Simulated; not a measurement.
# Preparing BaZrO3 (Pm-3m) as a host crystal, part 2 of 2

Before any defect goes in: BaZrO3 (Pm-3m) at rest, and how it screens a charge.

Plane-wave PAW DFT, LDA; relaxation of the host's cell and atoms (the session's first sound run).

So far, mean electronic dielectric tensor: step 3 (dielectric tensors of the host) 4.93.

### 4. Defect free supercell on its symmetric sites

This cell, the one that will hold the defects, is built from the relaxed host. Symmetry fixes every atom, so this run gives the energy of the symmetric cell at the supercell's k-points, the reference for the test of stability.

This step: plane-wave PAW DFT, LDA; single point of the defect-free supercell.

System of this step: BaZrO3. The structure is cubic, space group Pm-3m (No. 221). Conventional cell: a = 4.147 Å, b = 4.147 Å, c = 4.147 Å, α = 90.00°, β = 90.00°, γ = 90.00°. Ba has 12 O at 2.93 Å nearest. Nearest to Zr lie 6 O at 2.07 Å. Nearest to O lie 2 Zr at 2.07 Å and 4 Ba at 2.93 Å. Farther neighbours and most contacts between anions are not listed.

pristine.point/input.yaml

```yaml
crystal:
  lattice:
    - [8.2947338477, 0.0, 0.0]
    - [0.0, 8.2947338477, 0.0]
    - [0.0, 0.0, 8.2947338477]
  atoms:
    - { symbol: Ba, position: [0.0, 0.0, 0.0] }
    - { symbol: Zr, position: [0.25, 0.25, 0.25] }
    - { symbol: O, position: [0.25, 0.0, 0.25] }
    - { symbol: O, position: [0.25, 0.25, 0.0] }
    - { symbol: O, position: [0.0, 0.25, 0.25] }
    - { symbol: Ba, position: [0.0, 0.0, 0.5] }
    - { symbol: Zr, position: [0.25, 0.25, 0.75] }
    - { symbol: O, position: [0.25, 0.0, 0.75] }
    - { symbol: O, position: [0.25, 0.25, 0.5] }
    - { symbol: O, position: [0.0, 0.25, 0.75] }
    - { symbol: Ba, position: [0.0, 0.5, 0.0] }
    - { symbol: Zr, position: [0.25, 0.75, 0.25] }
    - { symbol: O, position: [0.25, 0.5, 0.25] }
    - { symbol: O, position: [0.25, 0.75, 0.0] }
    - { symbol: O, position: [0.0, 0.75, 0.25] }
    - { symbol: Ba, position: [0.0, 0.5, 0.5] }
    - { symbol: Zr, position: [0.25, 0.75, 0.75] }
    - { symbol: O, position: [0.25, 0.5, 0.75] }
    - { symbol: O, position: [0.25, 0.75, 0.5] }
    - { symbol: O, position: [0.0, 0.75, 0.75] }
    - { symbol: Ba, position: [0.5, 0.0, 0.0] }
    - { symbol: Zr, position: [0.75, 0.25, 0.25] }
    - { symbol: O, position: [0.75, 0.0, 0.25] }
    - { symbol: O, position: [0.75, 0.25, 0.0] }
    - { symbol: O, position: [0.5, 0.25, 0.25] }
    - { symbol: Ba, position: [0.5, 0.0, 0.5] }
    - { symbol: Zr, position: [0.75, 0.25, 0.75] }
    - { symbol: O, position: [0.75, 0.0, 0.75] }
    - { symbol: O, position: [0.75, 0.25, 0.5] }
    - { symbol: O, position: [0.5, 0.25, 0.75] }
    - { symbol: Ba, position: [0.5, 0.5, 0.0] }
    - { symbol: Zr, position: [0.75, 0.75, 0.25] }
    - { symbol: O, position: [0.75, 0.5, 0.25] }
    - { symbol: O, position: [0.75, 0.75, 0.0] }
    - { symbol: O, position: [0.5, 0.75, 0.25] }
    - { symbol: Ba, position: [0.5, 0.5, 0.5] }
    - { symbol: Zr, position: [0.75, 0.75, 0.75] }
    - { symbol: O, position: [0.75, 0.5, 0.75] }
    - { symbol: O, position: [0.75, 0.75, 0.5] }
    - { symbol: O, position: [0.5, 0.75, 0.75] }
basis:
  ecutwfc: 420
  xc_grid: 2
hamiltonian:
  xc: lda
kpoints:
  mp_grid: { grid: [1, 1, 1] }
scf:
  occupations: { method: fermi_dirac, width: 0.01 }
  max_iter: 80
output:
  forces: true
```

Started as:

```bash
dft run input.yaml --threads 8 --pin off --max-ram 14131MiB --backend cpu --events-out ev --progress --plain --runs-dir out
```

Numbers of over 12 decimals in the logs are rounded to 6 here.

Output:

```text
[...]
Crystal: 40 atoms, lattice volume = 570.699 Å³
Basis set: ecut = 420 eV, 11075 PW (Γ), exchange–correlation on 120×120×120 points (8 copies of the dense FFT grid, shifted against one another)
Bands: 200, of which v1, the nominal top of the filled ones, is band 160 counted from 1 (159 counted from 0)
Symmetry: 384 space group operations
[...]
k-points: 1
[...]
SCF iter   1: F=—  HF=-92253.862116 eV  |F-HF|=—  |Δ(HF+E_count)|=         —  Δρ=1.04e-2  dr2=4.41e-1  ethr=1.77e-3  ⟨swp⟩=5.0  Hψ=774  notcnv=0  defer=10
[...]
SCF iter   3: F=—  HF=-92253.733005 eV  |F-HF|=—  |Δ(HF+E_count)|=   1.66e-2  Δρ=1.96e-3  dr2=1.73e-2  ethr=1.77e-5  ⟨swp⟩=3.0  Hψ=338  notcnv=0  defer=18
automatic band count: iteration 3 solves 186 bands in place of 200: the levels show a gap, and the empty bands left out lie too high to hold charge; the band table lists the bands solved (type scf.n_extra_bands for more)
SCF iter   4: F=—  HF=-92253.727501 eV  |F-HF|=—  |Δ(HF+E_count)|=   5.50e-3  Δρ=2.55e-4  dr2=2.37e-4  ethr=5.40e-6  ⟨swp⟩=3.0  Hψ=340  notcnv=0  defer=18
[...]
SCF iter   6: F=-92253.728817 eV  HF=-92253.728817 eV  |F-HF|=2.31e-8  |Δ(HF+E_count)|=   1.98e-6  Δρ=4.62e-6  dr2=1.08e-7  ethr=1.78e-10  ⟨swp⟩=5.0  Hψ=678  notcnv=0
SCF 1 converged in 6 iterations: F = -92253.728817 eV  dr2 = 1.08e-7
[...]
SCF converged after 6 iterations
Free energy (F): -92253.728817 eV
[...]
Internal energy: -92253.728817 eV  (E = F + TS)
E sigma→0 (E₀):  -92253.728817 eV
Fermi energy:    11.465914 eV
[...]
```

Run time: 1.5 s. Hardware: 8 threads of Arm Neoverse V1, shared host; peak memory 0.66 GiB; 9.1 s of CPU time.

### 5. Defect free supercell relaxed from displaced atoms

This step: plane-wave PAW DFT, LDA; relaxation of the defect-free supercell from random displacements, a test of the host's stability.

pristine.rattled/input.yaml, as its differences from pristine.point/input.yaml of step 4:

```diff
@@ -58 +58,5 @@
   forces: true
+relax:
+  f_tol: 0.01
+  max_steps: 120
+  random_displacement: { amplitude: 0.08, seed: 8925 }
```

Output:

```text
[...]
Crystal: 40 atoms, lattice volume = 570.699 Å³
Basis set: ecut = 420 eV, 11075 PW (Γ), exchange–correlation on 120×120×120 points (8 copies of the dense FFT grid, shifted against one another)
Bands: 200, of which v1, the nominal top of the filled ones, is band 160 counted from 1 (159 counted from 0)
Symmetry: 1 space group operations
k-points: 1
[...]
SCF iter   1: F=—  HF=-92252.675466 eV  |F-HF|=—  |Δ(HF+E_count)|=         —  Δρ=1.09e-2  dr2=5.05e-1  ethr=1.77e-3  ⟨swp⟩=7.0  Hψ=910  notcnv=0  defer=11
[...]
SCF iter   7: F=-92252.527335 eV  HF=-92252.527337 eV  |F-HF|=1.72e-6  |Δ(HF+E_count)|=   2.01e-6  Δρ=2.17e-5  dr2=2.24e-6  ethr=7.81e-10  ⟨swp⟩=4.0  Hψ=684  notcnv=0
SCF 1 converged in 7 iterations: F = -92252.527335 eV  dr2 = 2.24e-6
[...]
relax step   1: F+E_penalty+E_count = -92252.52733540 eV  Δ(F+E_penalty+E_count) = +0.000e0 eV  max|allowed force component| = 2.433e0 eV/Å  Δτ_max = 0.0000 Å  (7 SCF iters, dr2 threshold 2.50e-6 eV, accepted)
[...]
relax step   2: F+E_penalty+E_count = -92253.59106225 eV  Δ(F+E_penalty+E_count) = -1.064e0 eV  max|allowed force component| = 1.050e0 eV/Å  Δτ_max = 0.1981 Å  (7 SCF iters, dr2 threshold 1.00e-4 eV, accepted)
relax step   3: F+E_penalty+E_count = -92254.67696734 eV  Δ(F+E_penalty+E_count) = -1.086e0 eV  max|allowed force component| = 8.510e-1 eV/Å  Δτ_max = 0.2000 Å  (7 SCF iters, dr2 threshold 6.89e-5 eV, accepted)
relax step   4: F+E_penalty+E_count = -92255.38178370 eV  Δ(F+E_penalty+E_count) = -7.048e-1 eV  max|allowed force component| = 6.131e-1 eV/Å  Δτ_max = 0.2000 Å  (7 SCF iters, dr2 threshold 1.00e-4 eV, accepted)
relax step   5: F+E_penalty+E_count = -92255.69593665 eV  Δ(F+E_penalty+E_count) = -3.142e-1 eV  max|allowed force component| = 2.238e-1 eV/Å  Δτ_max = 0.2000 Å  (7 SCF iters, dr2 threshold 1.00e-4 eV, accepted)
relax step   6: F+E_penalty+E_count = -92255.77766193 eV  Δ(F+E_penalty+E_count) = -8.173e-2 eV  max|allowed force component| = 3.159e-2 eV/Å  Δτ_max = 0.1471 Å  (7 SCF iters, dr2 threshold 6.67e-6 eV, accepted)
relax step   7: F+E_penalty+E_count = -92255.78712292 eV  Δ(F+E_penalty+E_count) = -9.461e-3 eV  max|allowed force component| = 4.320e-2 eV/Å  Δτ_max = 0.0929 Å  (8 SCF iters, accepted)
relax step   8: F+E_penalty+E_count = -92255.83793075 eV  Δ(F+E_penalty+E_count) = -5.081e-2 eV  max|allowed force component| = 1.093e-2 eV/Å  Δτ_max = 0.1494 Å  (8 SCF iters, dr2 threshold 1.17e-7 eV, accepted)
relax step   9: F+E_penalty+E_count = -92255.83221246 eV  Δ(F+E_penalty+E_count) = +5.718e-3 eV  max|allowed force component| = 4.393e-2 eV/Å  Δτ_max = 0.0539 Å  (7 SCF iters, rejected (line search))
SCF iter   1: F=—  HF=-92255.840417 eV  |F-HF|=—  |Δ(HF+E_count)|=         —  Δρ=2.26e-3  dr2=1.31e-2  ethr=3.94e-5  ⟨swp⟩=4.0  Hψ=390  notcnv=0  defer=34
[...]
SCF iter   7: F=-92255.839224 eV  HF=-92255.839224 eV  |F-HF|=2.62e-8  |Δ(HF+E_count)|=   2.31e-7  Δρ=2.58e-6  dr2=4.71e-8  ethr=3.13e-11  ⟨swp⟩=4.0  Hψ=812  notcnv=0
SCF 10 converged in 7 iterations: F = -92255.839224 eV  dr2 = 4.71e-8
relax step  10: F+E_penalty+E_count = -92255.83922447 eV  Δ(F+E_penalty+E_count) = -1.294e-3 eV  max|allowed force component| = 1.481e-3 eV/Å  Δτ_max = 0.0138 Å  (7 SCF iters, accepted)
SCF converged after 7 iterations
Free energy (F): -92255.839224 eV
[...]
Internal energy: -92255.839224 eV  (E = F + TS)
E sigma→0 (E₀):  -92255.839224 eV
Fermi energy:    11.847637 eV
[...]
--- Forces (eV/Å), atoms counted from 1 ---
  atom   1  Ba     0.00015990     0.00004737    -0.00004411
  atom   2  Zr     0.00008211     0.00005266    -0.00037024
  atom   3  O     -0.00066425    -0.00065021    -0.00097196
  atom   4  O      0.00119494     0.00076812     0.00015943
  atom   5  O     -0.00008981     0.00045450    -0.00090362
  atom   6  Ba    -0.00028934    -0.00007390    -0.00002912
  atom   7  Zr    -0.00088362     0.00077602     0.00069501
  atom   8  O      0.00084303     0.00038552     0.00030621
  atom   9  O     -0.00050208    -0.00092131    -0.00010662
  atom  10  O      0.00054176    -0.00101971     0.00046854
  atom  11  Ba    -0.00033284     0.00016284     0.00030425
  atom  12  Zr    -0.00025377     0.00028637     0.00031345
  atom  13  O      0.00099734    -0.00022216     0.00097017
  atom  14  O     -0.00042056    -0.00055083     0.00034859
  atom  15  O     -0.00012360    -0.00117935     0.00097741
  atom  16  Ba     0.00002690     0.00009024     0.00020058
  atom  17  Zr    -0.00090069     0.00068655     0.00053702
  atom  18  O     -0.00068918    -0.00051865    -0.00148227
  atom  19  O      0.00119153     0.00067809    -0.00056319
  atom  20  O      0.00001372     0.00070221    -0.00093128
  atom  21  Ba     0.00010049     0.00004401     0.00023460
  atom  22  Zr    -0.00054033     0.00041957     0.00035338
  atom  23  O      0.00105293     0.00008600     0.00059987
  atom  24  O     -0.00055714    -0.00065895    -0.00002680
  atom  25  O      0.00000458    -0.00097139     0.00095166
  atom  26  Ba    -0.00009386    -0.00007604     0.00018625
  atom  27  Zr    -0.00038627    -0.00031705     0.00047957
  atom  28  O     -0.00084036    -0.00040982    -0.00129380
  atom  29  O      0.00126080     0.00086942    -0.00007247
  atom  30  O      0.00002991     0.00052668    -0.00100811
  atom  31  Ba     0.00004167     0.00024524    -0.00008324
  atom  32  Zr    -0.00057362     0.00071436     0.00067281
  atom  33  O     -0.00070688    -0.00046566    -0.00116535
  atom  34  O      0.00098082     0.00064369    -0.00001131
  atom  35  O     -0.00017393     0.00077984    -0.00092137
  atom  36  Ba     0.00002270     0.00017441    -0.00005037
  atom  37  Zr    -0.00034286     0.00026494     0.00018562
  atom  38  O      0.00074054     0.00024490     0.00057123
  atom  39  O     -0.00060804    -0.00092423    -0.00036477
  atom  40  O      0.00076924    -0.00121152     0.00082861
  max |Σ_I F_I| component: 8.19e-5 eV/Å
--- Relaxed structure (10 steps of the walk, 9 accepted, 0 SCFs on fresh bases) ---
  F+E_penalty+E_count = -92255.83922447 eV   max|allowed force component| = 1.481e-3 eV/Å
  atoms:
    - { symbol: Ba, position: [-0.011536, 0.011250, 0.010090] }
    - { symbol: Zr, position: [0.239387, 0.260334, 0.259173] }
    - { symbol: O, position: [0.246770, -0.001470, 0.222634] }
    - { symbol: O, position: [0.275908, 0.252967, -0.002644] }
    - { symbol: O, position: [0.001212, 0.223392, 0.252163] }
    - { symbol: Ba, position: [-0.011509, 0.011233, 0.510083] }
    - { symbol: Zr, position: [0.239407, 0.260314, 0.759152] }
    - { symbol: O, position: [0.246423, -0.001493, 0.722244] }
    - { symbol: O, position: [0.276330, 0.253319, 0.497349] }
    - { symbol: O, position: [0.001200, 0.223798, 0.751800] }
    - { symbol: Ba, position: [-0.011497, 0.511239, 0.010063] }
    - { symbol: Zr, position: [0.239412, 0.760325, 0.259152] }
    - { symbol: O, position: [0.246388, 0.498511, 0.222232] }
    - { symbol: O, position: [0.276329, 0.753301, -0.002656] }
    - { symbol: O, position: [0.001208, 0.723822, 0.251789] }
    - { symbol: Ba, position: [-0.011526, 0.511261, 0.510078] }
    - { symbol: Zr, position: [0.239400, 0.760328, 0.759167] }
    - { symbol: O, position: [0.246759, 0.498521, 0.722649] }
    - { symbol: O, position: [0.275913, 0.752960, 0.497359] }
    - { symbol: O, position: [0.001217, 0.723405, 0.752150] }
    - { symbol: Ba, position: [0.488484, 0.011244, 0.010061] }
    - { symbol: Zr, position: [0.739408, 0.260319, 0.259153] }
    - { symbol: O, position: [0.746387, -0.001493, 0.222228] }
    - { symbol: O, position: [0.776329, 0.253316, -0.002653] }
    - { symbol: O, position: [0.501201, 0.223821, 0.251783] }
    - { symbol: Ba, position: [0.488486, 0.011259, 0.510086] }
    - { symbol: Zr, position: [0.739397, 0.260341, 0.759169] }
    - { symbol: O, position: [0.746760, -0.001475, 0.722659] }
    - { symbol: O, position: [0.775906, 0.252944, 0.497358] }
    - { symbol: O, position: [0.501217, 0.223412, 0.752162] }
    - { symbol: Ba, position: [0.488467, 0.511239, 0.010096] }
    - { symbol: Zr, position: [0.739395, 0.760328, 0.259164] }
    - { symbol: O, position: [0.746779, 0.498524, 0.222647] }
    - { symbol: O, position: [0.775923, 0.752959, -0.002644] }
    - { symbol: O, position: [0.501217, 0.723380, 0.252161] }
    - { symbol: Ba, position: [0.488484, 0.511234, 0.510077] }
    - { symbol: Zr, position: [0.739406, 0.760319, 0.759156] }
    - { symbol: O, position: [0.746420, 0.498513, 0.722225] }
    - { symbol: O, position: [0.776331, 0.753333, 0.497346] }
    - { symbol: O, position: [0.501201, 0.723800, 0.751789] }
```

Run time: 15 s. Hardware: 8 threads; peak memory 0.7 GiB.

Step by step:

```
step  energy less that of the first step (eV)  largest force component (eV/Å)
   1                                   0.0000                          2.4335
   2                                  -1.0637                          1.0503
   3                                  -2.1496                          0.8510
   4                                  -2.8544                          0.6131
   5                                  -3.1686                          0.2238
   6                                  -3.2503                          0.0316
   7                                  -3.2598                          0.0432
   8                                  -3.3106                          0.0109
   9                                  -3.3049                          0.0439
  10                                  -3.3119                          0.0015
```

Relaxation step 9 was tried and not accepted.

The atoms that moved most (Å, from the sites as typed, ahead of the random displacement, the mean shift of all atoms taken out):

```
atom      dx      dy      dz  length
 O35   0.007  -0.216   0.033   0.218
 O23  -0.033  -0.007  -0.215   0.218
  O5   0.007  -0.215   0.033   0.218
 O38  -0.033  -0.007  -0.215   0.218
 O39   0.215   0.033  -0.007   0.218
 O13  -0.033  -0.007  -0.215   0.218
  O9   0.215   0.033  -0.007   0.218
 O24   0.215   0.033  -0.007   0.218
```

The relaxed structure:

```xyz
40
Lattice="8.2947 0.0000 0.0000 0.0000 8.2947 0.0000 0.0000 0.0000 8.2947" Properties=species:S:1:pos:R:3 pbc="T T T"
Ba   -0.0957    0.0933    0.0837
Zr    1.9857    2.1594    2.1498
O     2.0469   -0.0122    1.8467
O     2.2886    2.0983   -0.0219
O     0.0101    1.8530    2.0916
Ba   -0.0955    0.0932    4.2310
Zr    1.9858    2.1592    6.2970
O     2.0440   -0.0124    5.9908
O     2.2921    2.1012    4.1254
O     0.0100    1.8563    6.2360
Ba   -0.0954    4.2406    0.0835
Zr    1.9859    6.3067    2.1496
O     2.0437    4.1350    1.8434
O     2.2921    6.2484   -0.0220
O     0.0100    6.0039    2.0885
Ba   -0.0956    4.2408    4.2310
Zr    1.9858    6.3067    6.2971
O     2.0468    4.1351    5.9942
O     2.2886    6.2456    4.1255
O     0.0101    6.0005    6.2389
Ba    4.0518    0.0933    0.0835
Zr    6.1332    2.1593    2.1496
O     6.1911   -0.0124    1.8433
O     6.4394    2.1012   -0.0220
O     4.1573    1.8565    2.0885
Ba    4.0519    0.0934    4.2310
Zr    6.1331    2.1595    6.2971
O     6.1942   -0.0122    5.9943
O     6.4359    2.0981    4.1255
O     4.1575    1.8531    6.2390
Ba    4.0517    4.2406    0.0837
Zr    6.1331    6.3067    2.1497
O     6.1943    4.1351    1.8468
O     6.4361    6.2456   -0.0219
O     4.1575    6.0002    2.0916
Ba    4.0518    4.2406    4.2310
Zr    6.1332    6.3066    6.2970
O     6.1914    4.1350    5.9907
O     6.4395    6.2487    4.1254
O     4.1573    6.0037    6.2359
```

The relaxation ends 83 meV an atom lower than the displaced start, with a largest force component of 0.0015 eV/Å.

### 6. What came out

```json
{"primitive cell vectors, lengths": "4.147, 4.147, 4.147 Å", "electronic dielectric constant": "4.93", "static dielectric constant": "64.68", "gap on the k-mesh of the response run (PBEsol)": "3.22 eV", "symmetric supercell less the displaced and relaxed one": "2.110 eV"}
```

In words: Step 5: The energy fell by 3.312 eV from the randomly displaced start; against the sites as typed, O35 ends farthest off, by 0.22 Å, once the mean shift is taken out. The displaced cell ends lower than the symmetric single point and loses symmetry (within 0.06 Å), from a true instability or from the coarse k-points. At these k-points the unrelaxed cell is no safe reference for defect energies. The k-mesh can miss the band edges, so this gap is an upper bound at this level. All at zero temperature.

Computed beside measured:

```
                                       quantity  measured             LDA           PBEsol
                         lattice constant a (Å)    4.1947  4.147 (-1.1 %)                -
static dielectric constant (mean of the tensor)        36               -  64.68 (+79.7 %)
```

Measured values from pmc:9457899 (2022) and arxiv:1312.3131 (2013).

How well it matches: The lattice constant a is off by -1.1 %: fair agreement. The static dielectric constant is off by +79.7 %. The grades are ours: good and fair within 0.7 and 1.5 % for the lattice constant a and 10 and 25 % for the static dielectric constant. Zero-point motion and thermal expansion (measured at up to 300 K) are not in the computed lattice constants and static dielectric constant.

[Logs are printed without paths, hosts, clocks, repeated set-up lines and the standing remarks that a program may print on its own settings, such as how far it seeks lower states.]

[Hosts, paths, dates, database ids (printed as entryN), source tags and the programs' standing remarks are cut or masked in the printed files.]

[Runs of the host that timed out are not shown.]

[For some hosts the program warned that the k-mesh of the response run may be too coarse for force constants and the static dielectric constant; such warnings are not always shown.]
